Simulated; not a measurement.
**CeP2Pd2: Hubbard U from linear response**

Wanted: U for Ce in CeP2Pd2 without fitting to experiment.

Program: an electronic-structure code. Level of theory: functionals named at each step; plane waves, U on orthogonalised atomic orbitals unless named otherwise, collinear spin, no spin–orbit coupling. Results are calculated unless marked as measured.

In doubt: a part-filled 4f shell, where there is one, can sit in one of many states, so energies may not be the lowest and differences between runs may mislead; too few empty bands were carried (step 4), so the values of those runs are not to be relied on.

## (1) The structure

It takes space group I4/mmm (No. 139, tetragonal). The conventional cell has a = 4.136 Å, b = 4.136 Å, c = 10.032 Å, α = 90.00°, β = 90.00°, γ = 90.00°. Ce has 8 P at 3.13 Å and 8 Pd at 3.25 Å nearest. P has 1 P at 2.24 Å and 4 Pd at 2.49 Å and 4 Ce at 3.13 Å nearest. Nearest to Pd lie 4 P at 2.49 Å and 4 Pd at 2.92 Å and 4 Ce at 3.25 Å. Farther neighbours are not listed.

The cell comes from a database of computed structures, and need not be the one that the compound takes in experiment.

Open 4f shells have many stationary orbital fillings and no spin–orbit coupling acts here, so energy differences of a few meV can stem from the filling and not from the order.

## (2) The magnetic state

The response depends on the magnetic state, so a state is chosen first, with a typed U.

2 starts were run under PBE with U = 6.12 eV on Ce f, ortho-atomic projectors; the lowest per atom is taken, and its run is shown. Energies are taken at zero occupation width.

Input file input.yaml:

```yaml
crystal:
  lattice:
    - [-2.06797807, 2.06797807, 5.01595997]
    - [2.06797807, -2.06797807, 5.01595997]
    - [2.06797807, 2.06797807, -5.01595997]
  atoms:
    - { symbol: Ce, position: [0.0, 0.0, 0.0], spin: 1.0 }
    - { symbol: P, position: [0.38855703, 0.38855703, 0.0] }
    - { symbol: P, position: [0.61144297, 0.61144297, 0.0] }
    - { symbol: Pd, position: [0.75, 0.25, 0.5] }
    - { symbol: Pd, position: [0.25, 0.75, 0.5] }
magnetization:
  spin_polarized: true
kpoints:
  mp_grid: { grid: [10, 10, 10] }
hamiltonian:
  xc: pbe
  hubbard:
    sites: [{ species: Ce, l: f, u_eff: 6.12 }]
    projectors: ortho-atomic
scf:
  occupations: { method: fermi_dirac, width: 0.1 }
output:
  eigenvalues: true
```

The run is started by

```sh
$ dft run input.yaml --threads 4 --pin off --max-ram 8192MiB --backend cpu --events-out ev --progress --plain --runs-dir out
```

Numbers of over 12 decimals in the logs are rounded to 6 here.

What it wrote:

```text
band count auto-derived: 39 (N_el = 58.0; filled up to band 29; 36 by the electrons, moments and atoms)
Engine: dft, aarch64-unknown-linux-gnu
Pseudopotentials: kind: paw
Pseudopotential: Ce, paw, valence charge 12, recommended cutoff 420 eV (normal), Ce.paw
Pseudopotential: P, paw, valence charge 5, recommended cutoff 420 eV (normal), P.paw
Pseudopotential: Pd, paw, valence charge 18, recommended cutoff 420 eV (normal), Pd.paw
Functional definition: PBE
  parameter kappa = 0.804
  parameter beta = 0.066725
  exchange = pbe_x(kappa = kappa, mu = beta*pi^2/3)
  correlation = pbe_c(beta = beta)
Crystal: 5 atoms, lattice volume = 85.804 Å³
Basis set: ecut = 420 eV, 1677 PW (Γ)
Bands: 45, of which v1, the nominal top of the filled ones, is band 29 counted from 1 (28 counted from 0)
Symmetry: 16 space group operations
Space group: I4/mmm (ITA 139), of the structure as read, at distance tolerance 4.4e-5 Å
Magnetic group: BNS 139.531 (UNI 1191), of the structure as read, at distance tolerance 4.4e-5 Å
k-points: 102 of 1000
Non-local potential: Ce, projectors of the file, l = 0: 3, l = 1: 2, l = 2: 2, l = 3: 3
Non-local potential: P, projectors of the file, l = 0: 2, l = 1: 2, l = 2: 2
Non-local potential: Pd, projectors of the file, l = 0: 2, l = 1: 2, l = 2: 2, l = 3: 1
PAW form: soft (Blöchl's): semilocal exchange-correlation on the pseudo side does not see the compensation charge
PAW one-centre angular grid: Ce, 590 points (default); XC on 64 Gauss nodes
PAW one-centre angular grid: P, 110 points (default); XC on 64 Gauss nodes
[...]
Magnetization: 1.0014 μB (29.5007 up, 28.4993 down)
Absolute magnetization: 1.0693 μB (∫|ρ↑−ρ↓|, with the PAW one-centre terms)
Spin contamination: 0.0747 ħ² per cell (⟨S²⟩ above its minimum at these occupations)
Per-site moments (μB) at R_I (Å): [(0.985341, 1.291524), (-0.00556252, 0.922339), (-0.00556252, 0.922339), (-0.0046577, 1.027830), (-0.0046577, 1.027830)]
Free energy (F): -22036.736033 eV
Harris-Foulkes:  -22036.736033 eV  (|F-HF|=3.14e-8)
Internal energy: -22036.687367 eV  (E = F + TS)
E sigma→0 (E₀):  -22036.711700 eV
Entropy (-TS):   -0.048666 eV (-9.733 meV/atom)
Fermi energy:    16.190054 eV
--- Per-component energies (eV) ---
  E_band       = -338.231427
  E_kinetic    = 1545.592654
  E_local      = -5648.008965  (includes V_loc(G=0)·N_el)
  E_nonlocal   = 461.152641
  E_hartree    = 2371.893487
  E_xc         = -687.569648
  E_vxc        = -798.140309  (∫ρ·V_xc dr)
  E_hubbard    = 0.295840  (on-site DFT+U / exact-exchange correction)
  E_vhub       = -2.717701  (the Hubbard potential's part of the band-sum identity)
  E_paw        = -14119.346274  (= ΣΔE_a)
  E_vpaw       = -639.896735  (= ΣTr[D̂ρ^β])
  E_aug_tail   = 0.000399  (compensation charges beyond the density's cutoff)
  E_ewald      = -5960.697502
  E_smearing   = -0.048666  (= −TS)
  E_closure    = 0.000000  (closes the sum)
  Σ components = -22036.736033   (vs F -22036.736033, Δ=0.00e0)
--- Band table (eV; the first three rows and the last of 342) ---
  k-point 0 ↑: bands = [... 25 lower, 14.0972, 14.1087, 14.8670, 14.9721, 15.6872, 16.1418, 18.2745, 18.4254, ... 12 higher]
  k-point 1 ↑: bands = [... 25 lower, 13.8160, 14.1695, 14.6387, 15.1774, 15.3041, 16.5358, 18.5095, 18.6656, ... 12 higher]
  k-point 2 ↑: bands = [... 25 lower, 13.5277, 14.3327, 14.4284, 14.8115, 15.3819, 17.7013, 18.6857, 18.9050, ... 12 higher]
  k-point 170 ↓: bands = [... 25 lower, 14.4580, 14.9708, 16.5026, 17.3071, 18.1558, 18.2019, 18.2185, 18.6383, ... 12 higher]
Occupation matrices written to <dir>
[key lines of the parts left out:]
SCF converged after 17 iterations (9 of them in the search for the orbital order of the open f shells)
```

Elapsed: 66 s, on 4 threads of Arm Neoverse V1, shared host; peak memory 1.2 GiB.

```tsv
start	atoms	final state	energy (meV an atom)
parallel +	5	ferromagnetic	0.0
compensated q=(0,0,1/2) +−	10	antiferromagnetic	0.2
```

Spin moment in the sphere by atom:

```tsv
atom	spin moment in the sphere (μB)
Ce1	0.985
P2	-0.006
P3	-0.006
Pd4	-0.005
Pd5	-0.005
```

Spin density of the compensated q=(0,0,1/2) +− start:

Spin density in the ab plane at fractional z = 0.000, with atoms of Ce and P within 0.2 Å of it.

Values in e/Å³, 16 rows by 16 columns, each cell a mean:
```
1.2 0.8 0.2 0.0 0.0 0.0 0.0 0.0 0.0 0.0 0.0 0.0 0.0 0.0 0.1 0.6
0.3 0.4 0.2 0.0 0.0 0.0 0.0 0.0 0.0 0.0 0.0 0.0 0.0 0.0 0.0 0.1
0.0 0.1 0.1 0.1 0.0 0.0 0.0 0.0 0.0 0.0 0.0 0.0 0.0 0.0 0.0 0.0
0.0 0.0 0.0 0.0 0.0 0.0 0.0 0.0 0.0 0.0 0.0 0.0 0.0 0.0 0.0 0.0
0.0 0.0 0.0 0.0 0.0 0.0 0.0 0.0 0.0 0.0 0.0 0.0 0.0 0.0 0.0 0.0
0.0 0.0 0.0 0.0 0.0 0.0 0.0 0.0 0.0 0.0 0.0 0.0 0.0 0.0 0.0 0.0
0.0 0.0 0.0 0.0 0.0 0.0 0.0 0.0 0.0 0.0 0.0 0.0 0.0 0.0 0.0 0.0
0.0 0.0 0.0 0.0 0.0 0.0 0.0 0.0 0.0 0.0 0.0 0.0 0.0 0.0 0.0 0.0
0.0 0.0 0.0 0.0 0.0 0.0 0.0 0.0 0.0 0.0 0.0 0.0 0.0 0.0 0.0 0.0
0.0 0.0 0.0 0.0 0.0 0.0 0.0 0.0 0.0 0.0 0.0 0.0 0.0 0.0 0.0 0.0
0.0 0.0 0.0 0.0 0.0 0.0 0.0 0.0 0.0 0.0 0.0 0.0 0.0 0.0 0.0 0.0
0.0 0.0 0.0 0.0 0.0 0.0 0.0 0.0 0.0 0.0 0.0 0.0 0.0 0.0 0.0 0.0
0.0 0.0 0.0 0.0 0.0 0.0 0.0 0.0 0.0 0.0 0.0 0.0 0.0 0.1 0.0 0.0
0.1 0.0 0.0 0.0 0.0 0.0 0.0 0.0 0.0 0.0 0.0 0.0 0.0 0.1 0.2 0.2
0.5 0.1 0.0 0.0 0.0 0.0 0.0 0.0 0.0 0.0 0.0 0.0 0.0 0.1 0.4 0.8
1.5 0.5 0.1 0.0 0.0 0.0 0.0 0.0 0.0 0.0 0.0 0.0 0.0 0.0 0.3 1.2
```
Columns run along a (5.8 Å), rows up along b (5.8 Å). Atoms in or near the plane, at fractional coordinates: Ce at (0.00, 0.00), P at (0.39, 0.39), P at (0.61, 0.61).

## (3) PBE

A run without U, to see what the plain functional makes of this start.

Edit input.yaml of step 2 so:

```diff
@@ -6,3 +6,3 @@
   atoms:
-    - { symbol: Ce, position: [0.0, 0.0, 0.0], spin: 1.0 }
+    - { symbol: Ce, position: [0.0, 0.0, 0.0], spin: 1.1 }
     - { symbol: P, position: [0.38855703, 0.38855703, 0.0] }
@@ -14,8 +14,5 @@
 kpoints:
-  mp_grid: { grid: [10, 10, 10] }
+  mp_grid: { grid: [11, 11, 11] }
 hamiltonian:
   xc: pbe
-  hubbard:
-    sites: [{ species: Ce, l: f, u_eff: 6.12 }]
-    projectors: ortho-atomic
 scf:
```

What it wrote:

```text
[...]
Crystal: 5 atoms, lattice volume = 85.804 Å³
Basis set: ecut = 420 eV, 1677 PW (Γ)
Bands: 39, of which v1, the nominal top of the filled ones, is band 29 counted from 1 (28 counted from 0)
Symmetry: 16 space group operations
[...]
k-points: 126 of 1331
[...]
Starting moments: Σ|m| = 1.1 μB on 1 of 5 sites
[...]
SCF iter   1: F=—  HF=-22053.611650 eV  |F-HF|=—  |Δ(HF+E_count)|=         —  Δρ=1.56e-1 (↑1.56e-1 ↓1.56e-1)  dr2=1.48e2  dr2_m=4.17e-1  M=0.215 μB ∫|m|=0.339 μB  β_m=0.30  ethr=3.10e-3  ⟨swp⟩=6.5  Hψ=40176  notcnv=0
[...]
SCF iter  14: F=-22037.609724 eV  HF=-22037.609724 eV  |F-HF|=3.99e-9  |Δ(HF+E_count)|=   1.53e-9  Δρ=1.68e-6 (↑1.68e-6 ↓3.13e-7)  dr2=4.18e-9  dr2_m=3.95e-10  M=0.543 μB ∫|m|=0.598 μB  ethr=4.13e-11  ⟨swp⟩=1.0  Hψ=20773  notcnv=0
SCF 1 converged in 14 iterations: F = -22037.609724 eV  dr2 = 4.18e-9
[...]
SCF converged after 14 iterations
Magnetization: 0.5432 μB (29.2716 up, 28.7284 down)
Absolute magnetization: 0.5980 μB (∫|ρ↑−ρ↓|, with the PAW one-centre terms)
[...]
Per-site moments (μB) at R_I (Å): [(0.529425, 1.291524), (-0.00461355, 0.922339), (-0.00461355, 0.922339), (-0.00715598, 1.027830), (-0.00715598, 1.027830)]
Free energy (F): -22037.609724 eV
[...]
Internal energy: -22037.409681 eV  (E = F + TS)
E sigma→0 (E₀):  -22037.509703 eV
Entropy (-TS):   -0.200043 eV (-40.009 meV/atom)
Fermi energy:    16.146071 eV
[...]
--- Band table (eV; the first three rows and the last of 252) ---
  k-point 0 ↑: bands = [... 25 lower, 14.0682, 14.8733, 14.9071, 15.1890, 15.1890, 16.3907, 16.4311, 16.4775, ... 6 higher]
  k-point 1 ↑: bands = [... 25 lower, 14.1181, 14.5955, 14.9761, 15.0704, 15.6663, 16.4080, 16.4486, 16.4907, ... 6 higher]
  k-point 2 ↑: bands = [... 25 lower, 14.2487, 14.3864, 14.7393, 15.2767, 16.1093, 16.4288, 16.4914, 16.5060, ... 6 higher]
  k-point 125 ↓: bands = [... 25 lower, 14.7439, 14.8992, 16.4891, 16.5033, 16.5859, 16.6636, 16.6666, 16.8413, ... 6 higher]
```

It took 28 s on 4 threads; peak memory 0.9 GiB.

Read from the output:

| Item | Value |
| --- | --- |
| magnetization | 0.543 μB |
| final state | ferromagnetic |
| largest moment | 0.529 μB |

## (4) PBE, one cell

The cheapest recipe shifts the site in the one cell.

Edit input.yaml of step 3 so:

```diff
@@ -14,5 +14,8 @@
 kpoints:
-  mp_grid: { grid: [11, 11, 11] }
+  mp_grid: { grid: [9, 9, 9] }
 hamiltonian:
   xc: pbe
+  hubbard:
+    sites: [{ species: Ce, l: f, u_eff: linear-response }]
+    projectors: ortho-atomic
 scf:
```

What it wrote:

```text
[...]
davidson cushion auto → on  (block headroom 6 < Hubbard manifold empty extent 7; pin scf.eigensolver.cushion to override)
LR-U cycle 1: input U_eff = [0.000] eV
Crystal: 5 atoms, lattice volume = 85.804 Å³
Basis set: ecut = 420 eV, 1677 PW (Γ)
Bands: 36, of which v1, the nominal top of the filled ones, is band 29 counted from 1 (28 counted from 0)
Symmetry: 16 space group operations
[...]
k-points: 75 of 729
[...]
Starting moments: Σ|m| = 1.1 μB on 1 of 5 sites
[...]
SCF iter   1: F=—  HF=-22053.921177 eV  |F-HF|=—  |Δ(HF+E_count)|=         —  Δρ=1.68e-1 (↑1.68e-1 ↓1.63e-1)  dr2=1.91e2  dr2_m=6.30e-1  M=1.094 μB ∫|m|=1.307 μB  β_m=1.00  ethr=1.00e-1  ⟨swp⟩=4.1  Hψ=17032  notcnv=0
[...]
SCF iter   8: F=—  HF=-22037.677927 eV  |F-HF|=—  |Δ(HF+E_count)|=   7.35e-2  Δρ=5.99e-2 (↑5.99e-2 ↓2.77e-2)  dr2=8.08e0  dr2_m=3.92e-1  M=1.525 μB ∫|m|=1.635 μB  β_m=0.30  ethr=8.54e-3  ⟨swp⟩=2.0  Hψ=12000  notcnv=0
[...]
spin-set hold released at iteration 8 (site moments contracting): the magnetisation degrees of freedom join the quasi-Newton model from the next iteration; the mixer history was flushed
SCF iter   9: F=—  HF=-22038.234347 eV  |F-HF|=—  |Δ(HF+E_count)|=   5.56e-1  Δρ=8.40e-2 (↑8.40e-2 ↓1.70e-2)  dr2=7.72e0  dr2_m=1.59e0  M=0.152 μB ∫|m|=0.215 μB  β_m=0.18  ethr=8.54e-3  ⟨swp⟩=4.1  Hψ=13709  notcnv=0
[...]
SCF iter  17: F=—  HF=-22037.609659 eV  |F-HF|=—  |Δ(HF+E_count)|=   2.35e-3  Δρ=7.75e-4 (↑5.13e-4 ↓7.75e-4)  dr2=1.94e-4  dr2_m=3.07e-4  M=0.520 μB ∫|m|=0.569 μB  β_m=0.63  ethr=3.81e-7  ⟨swp⟩=5.1  Hψ=27934  notcnv=0
eigensolver tolerance schedule: the retry pair's looser diagonalisation over-reported the residual by 0.14 of it (diagonalisation noise at 0.14 of the residual, at the tolerance the schedule requests for it); recorded, not acted on — ethr = c·dr2/N_el stays at c = 1.0e-1
SCF iter  18: F=—  HF=-22037.609733 eV  |F-HF|=—  |Δ(HF+E_count)|=   7.35e-5  Δρ=6.40e-4 (↑6.40e-4 ↓4.14e-4)  dr2=2.28e-4  dr2_m=2.07e-4  M=0.535 μB ∫|m|=0.584 μB  β_m=0.82  ethr=3.35e-7  ⟨swp⟩=3.0  Hψ=12930  notcnv=0
[...]
SCF iter  27: F=-22037.609767 eV  HF=-22037.609767 eV  |F-HF|=0.00e0  |Δ(HF+E_count)|=  7.28e-12  Δρ=5.70e-8 (↑5.70e-8 ↓3.41e-8)  dr2=3.40e-12  dr2_m=5.75e-13  M=0.550 μB ∫|m|=0.600 μB  ethr=1.24e-12 (applied; sched 1.00e-12)  ⟨swp⟩=2.1  Hψ=11939  notcnv=0
the highest band holds 1.653e-2 of 1 at k-index 3 (spin ↑), k = (0.0000, 0.0000, 0.3333), over the threshold 1e-3 (by scf.eigensolver.empty_state_threshold) — raise scf.n_extra_bands (try 42 bands in all)
SCF 1 converged in 27 iterations: F = -22037.609767 eV  dr2 = 3.40e-12
[...]
Starting moments: Σ|m| = 1.1 μB on 1 of 5 sites; this step starts from the density that it was given
[...]
SCF 2 converged in 11 iterations: F = -22037.594859 eV  dr2 = 5.86e-13
LR-U cycle 1: largest |computed − input| of the U and V asked for = 5.5344 eV
LR-U result after 1 cycle(s), on one cell, whose images are shifted too, at d_alpha = 0.0125 eV:
  orbit [0]: n₀ = 1.1936, χ₀ = -1.0929 eV⁻¹, χ = -0.1551 eV⁻¹, U = 5.534 eV (written back: yes)
Signs of the perturbation — each orbit's converged response is one sign's alone; on orbit [0], the minus sign is not solved: the plus sign's trace and free energy read its response alike
[...]
spin-set hold released at iteration 19 (site moments' squared step at or under half its running peak, from the soft ceiling on): the magnetisation degrees of freedom join the quasi-Newton model from the next iteration; the mixer history was flushed
[...]
SCF 3 converged in 39 iterations: F = -22036.751273 eV  dr2 = 4.37e-8
Symmetry: 4 space group operations
k-points: 205 of 729
[...]
this SCF's setup event announced max_iter 4: a cap that the engine derives, which gives way to 146 iterations because this look along open shells stands lower than the state that it set out from. From here on the SCF can send more iterations than it announced.
[...]
SCF 4 converged in 10 iterations: F = -22036.767666 eV  dr2 = 1.22e-8
[...]
SCF 5 converged in 2 iterations: F = -22036.767666 eV  dr2 = 3.89e-9
Symmetry: 2 space group operations
k-points: 365 of 729
[...]
SCF 6 converged in 4 iterations: F = -22036.767666 eV  dr2 = 3.17e-8
an SCF along what the orbitals of the run's state read of its open shells (or to have them read: on a GPU, or by another smearing), with 14 of the crystal's symmetry operations given up (365 k-points in place of 75), reached no lower state that the run goes on to. This is no proof of a minimum
SCF converged after 2 iterations
Stability not told: the SCF's own minimisation came to no verdict on its close; the lowest value that the minimisation read is 1.3e-2 (residual 1.0e-4): no lower mode is shown, and none is ruled out
Magnetization: 0.9981 μB (29.4990 up, 28.5010 down)
Absolute magnetization: 1.0694 μB (∫|ρ↑−ρ↓|, with the PAW one-centre terms)
[...]
Per-site moments (μB) at R_I (Å): [(0.983704, 1.291524), (-0.00583457, 0.922339), (-0.00583457, 0.922339), (-0.00515306, 1.027830), (-0.00515306, 1.027830)]
Free energy (F): -22036.767666 eV
[...]
Internal energy: -22036.722582 eV  (E = F + TS)
E sigma→0 (E₀):  -22036.745124 eV
Entropy (-TS):   -0.045084 eV (-9.017 meV/atom)
Fermi energy:    16.189094 eV
[...]
--- Band table (eV; the first three rows and the last of 410) ---
  k-point 0 ↑: bands = [... 25 lower, 14.0955, 14.1071, 14.8711, 14.9667, 15.6674, 16.1632, 18.2809, 18.4255, ... 3 higher]
  k-point 1 ↑: bands = [... 25 lower, 13.7897, 14.1853, 14.6140, 15.2023, 15.2316, 16.6406, 18.5279, 18.6877, ... 3 higher]
  k-point 2 ↑: bands = [... 25 lower, 13.5611, 14.3274, 14.3973, 14.7863, 15.4051, 17.9455, 18.6912, 18.8042, ... 3 higher]
  k-point 204 ↓: bands = [... 25 lower, 13.9102, 14.5099, 16.0361, 16.8404, 17.3349, 18.1701, 18.7508, 18.8902, ... 3 higher]
Occupation matrices written to <dir>
```

The job ended after 10 min (4 threads; peak memory 5.6 GiB).

Site by site:

```tsv
site	electrons	χ₀ (1/eV)	χ (1/eV)	U (eV)
Ce1	1.194	-1.093	-0.1551	5.53
```

For Ce1 the on-site elements alone give 1/χ₀ − 1/χ = 5.53 eV, the inverses of the full matrices 5.53 eV, and the program reports 5.53 eV. The state, moments and gap printed next belong to the closing SCF at this U.

Numbers from this step:

```yaml
magnetization: 0.998 μB
final_state: ferromagnetic
largest_moment: 0.984 μB
```

U on Ce is 5.53 eV. All images of the site are shifted together here, so the value is not converged.

The run warns that the state on which the response was measured is in doubt.

[end of part 1 of 2]

[Logs and program files are shortened in this print: banners, set-up blocks, solver, clock and traceback lines can be left out without a mark of their own.]

[Logs are printed without paths, hosts, clocks, repeated set-up lines and the standing remarks that a program may print on its own settings, such as how far it seeks lower states.]

[Hosts, paths, dates, database ids (printed as entryN), source tags and the programs' standing remarks are cut or masked in the printed files.]

[Where a cell is said to come from a database of computed structures, the database is the Materials Project.]
